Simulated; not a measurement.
# Gd (Gadolinium): which magnetic order is lowest, part 2 of 2

Wanted: the moments of Gd (Gadolinium) and the energy of each order that was tried.

Plane-wave spin-polarised DFT; first run at PBE with U = 6 eV on Gd f; each input names its own settings.

So far, largest site moment (μB): step 2 (run 1 (ferro ++)) 7.47; step 3 (order 2, typed as antiferro +−) 7.39; step 4 (order 3, typed as antiferro q=(0,0,1/2) +−+−) 7.46.

### 5. Start 4: antiferro q=(0,1/2,0) +−+−

Level of this step: PBE with U = 6 eV on Gd f; plane-wave spin-polarised DFT, collinear, PAW, self-consistent single point; PAW set soft_1.

The density is converged from the given moments; the state reached depends on that start.

The cell is doubled to 4 atoms to hold this order.

This run holds the same structure in another cell (b 3.636 → 7.272 Å, c 11.565 → 5.783 Å).

Contents of input.yaml:

```yaml
crystal:
  lattice:
    - [3.636, 0.0, 0.0]
    - [-3.636, 6.2977367364, 0.0]
    - [0.0, 0.0, 5.7826]
  atoms:
    - { symbol: Gd, position: [0.3333333333, 0.3333333334, 0.25], spin: 7.0 }
    - { symbol: Gd, position: [0.3333333333, 0.8333333333, 0.25], spin: -7.0 }
    - { symbol: Gd, position: [0.6666666667, 0.1666666666, 0.75], spin: 7.0 }
    - { symbol: Gd, position: [0.6666666667, 0.6666666666, 0.75], spin: -7.0 }
magnetization:
  spin_polarized: true
kpoints:
  mp_grid: { grid: [10, 5, 6] }
hamiltonian:
  xc: pbe
  hubbard:
    sites: [{ species: Gd, l: f, u_eff: 6.0 }]
    projectors: ortho-atomic
  pseudopotentials: { kind: paw, paw: { folder: soft_1 } }
scf:
  occupations: { method: fermi_dirac, width: 0.05 }
  lower_state_search: "off"
checkpoint:
  write: ground.run
  compress: false
  write_wavefunctions: false
  write_every: 100000
```

Launch:

```sh
$ dft run input.yaml --threads 4 --pin off --max-ram 8192MiB --backend cpu --events-out ev --progress --plain --runs-dir out
```

Numbers of over 12 decimals in the logs are rounded to 6 here.

The program printed:

```text
[...]
Crystal: 4 atoms, lattice volume = 132.413 Å³
Basis set: ecut = 420 eV, 2599 PW (Γ)
Bands: 60, of which v1, the nominal top of the filled ones, is band 36 counted from 1 (35 counted from 0)
Symmetry: 8 space group operations
[...]
k-points: 72 of 300
[...]
Starting moments: Σ|m| = 28 μB on 4 of 4 sites
[...]
Absolute magnetization: 30.5051 μB (∫|ρ↑−ρ↓|, with the PAW one-centre terms)
[...]
Per-site moments (μB) at R_I (Å): [(7.409437, 1.473869), (-7.409436, 1.473869), (7.409437, 1.473869), (-7.409436, 1.473869)]
Free energy (F): -37330.162946 eV
[...]
Internal energy: -37330.100388 eV  (E = F + TS)
E sigma→0 (E₀):  -37330.131667 eV
Entropy (-TS):   -0.062558 eV (-15.639 meV/atom)
Fermi energy:    12.127368 eV
[...]
Occupation matrices written to <dir>
[key lines of the parts left out:]
SCF converged after 19 iterations
Magnetization: 0.0000 μB (36.0000 up, 36.0000 down)
```

The job ended after 33 s (4 threads of Intel Xeon Platinum 8259CL at 2.50GHz (Skylake/Cascade Lake), shared host; peak memory 1.3 GiB).

The run ends antiferromagnetic, with moments up to 7.41 μB, 45.4 meV an atom above the first run in free energy.

### 6. Start 5: antiferro q=(0,1/2,0) +−−+

The cell is doubled to 4 atoms to hold this order.

input.yaml, as its differences from that of step 5:

```diff
@@ -8,4 +8,4 @@
     - { symbol: Gd, position: [0.3333333333, 0.8333333333, 0.25], spin: -7.0 }
-    - { symbol: Gd, position: [0.6666666667, 0.1666666666, 0.75], spin: 7.0 }
-    - { symbol: Gd, position: [0.6666666667, 0.6666666666, 0.75], spin: -7.0 }
+    - { symbol: Gd, position: [0.6666666667, 0.1666666666, 0.75], spin: -7.0 }
+    - { symbol: Gd, position: [0.6666666667, 0.6666666666, 0.75], spin: 7.0 }
 magnetization:
```

The program printed:

```text
[...]
Crystal: 4 atoms, lattice volume = 132.413 Å³
Basis set: ecut = 420 eV, 2599 PW (Γ)
Bands: 60, of which v1, the nominal top of the filled ones, is band 36 counted from 1 (35 counted from 0)
Symmetry: 8 space group operations
[...]
k-points: 72 of 300
[...]
Starting moments: Σ|m| = 28 μB on 4 of 4 sites
[...]
Absolute magnetization: 29.8016 μB (∫|ρ↑−ρ↓|, with the PAW one-centre terms)
[...]
Per-site moments (μB) at R_I (Å): [(7.318389, 1.473869), (-7.318389, 1.473869), (-7.318389, 1.473869), (7.318389, 1.473869)]
Free energy (F): -37330.091195 eV
[...]
Internal energy: -37330.026424 eV  (E = F + TS)
E sigma→0 (E₀):  -37330.058810 eV
Entropy (-TS):   -0.064770 eV (-16.193 meV/atom)
Fermi energy:    12.110347 eV
[...]
Occupation matrices written to <dir>
[key lines of the parts left out:]
SCF converged after 19 iterations
Magnetization: -0.0000 μB (36.0000 up, 36.0000 down)
```

The job ended after 29 s (4 threads; peak memory 1.3 GiB).

The run ends antiferromagnetic, with moments up to 7.32 μB, 63.3 meV an atom above the first run in free energy.

### 7. Energies of the orders

Lowest of the starts tried; no proof of the ground state. Ranking, by row:

```tsv
typed order	final state	order kept	energy over the lowest (meV an atom)	energy (meV a magnetic atom)	largest moment (μB)	net moment (μB a cell)	atoms
ferro ++	ferromagnetic	yes	0	0	7.473	15.55	2
antiferro q=(0,0,1/2) +-+-	antiferromagnetic	yes	20.86	20.86	7.462	0	4
antiferro +-	antiferromagnetic	yes	37.03	37.03	7.394	0	2
antiferro q=(0,1/2,0) +-+-	antiferromagnetic	yes	45.36	45.36	7.409	0	4
antiferro q=(0,1/2,0) +--+	antiferromagnetic	yes	63.3	63.3	7.318	0	4
```

### 8. Do the couplings give these energies?

Couplings from a run on the lowest state (constrained moments), the nearest shells, then any above a tenth of the largest J:

```tsv
pair	distance (Å)	mean J (meV)	range within the shell (meV)
Gd–Gd	3.57	1.38	0
Gd–Gd	3.64	1.61	0
Gd–Gd	5.10	-0.984	0
Gd–Gd	5.78	-0.711	0
Gd–Gd	6.26	0.114	0
Gd–Gd	6.30	0.159	0
Gd–Gd	6.83	0.0323	0
Gd–Gd	7.27	-0.0436	0
Gd–Gd	8.10	0.224	0
Gd–Gd	8.88	-0.169	0
Gd–Gd	8.92	0.423	0
```

With E = −Σ J e·e over ordered pairs, summed pair by pair out to 11.48 Å, the orders cost (meV a magnetic atom):

```tsv
typed order	self-consistent	from the couplings
ferro ++	0.0	0.0
antiferro q=(0,0,1/2) +-+-	20.9	12.8
antiferro +-	37.0	18.3
antiferro q=(0,1/2,0) +-+-	45.4	15.5
antiferro q=(0,1/2,0) +--+	63.3	40.3
```

### 9. Summary of results

- lowest state found: ferromagnetic (typed ferro ++)
- largest site moment in that state: 7.47 μB
- net moment a cell in that state: 15.6 μB
- next state: antiferromagnetic, 20.9 meV a magnetic atom higher

Of the runs that finished, the ferromagnetic state from the start «ferro ++» lies lowest, with moments up to 7.47 μB, 21 meV a magnetic atom below the next, an antiferromagnetic state. The moments on Gd change by no more than 3 % between the orders, so they keep their size. The couplings rank the orders otherwise than the self-consistent runs; why was not tested.

**Limits.** Only free energies at a smearing of 0.05 eV are compared; with states at the Fermi level the differences shift at zero width. Only 5 distinct end states were reached, which is no proof of the ground state: further patterns and wavevectors are not in the ranking. The cell is a database entry; whether it is the phase that this substance takes at low temperature was not checked, so the results belong to this structure alone. The program's own search for lower states was off in the run that this rests on. The 4f shell is half filled, so it carries no orbital moment to first order.

[Logs and program files are shortened in this print: banners, set-up blocks, solver, clock and traceback lines can be left out without a mark of their own.]

[Logs are printed without paths, hosts, clocks, repeated set-up lines and the standing remarks that a program may print on its own settings, such as how far it seeks lower states.]

[Hosts, paths, dates, database ids (printed as entryN), source tags and the programs' standing remarks are cut or masked in the printed files.]

[Where a cell is said to come from a database of computed structures, the database is the Materials Project.]
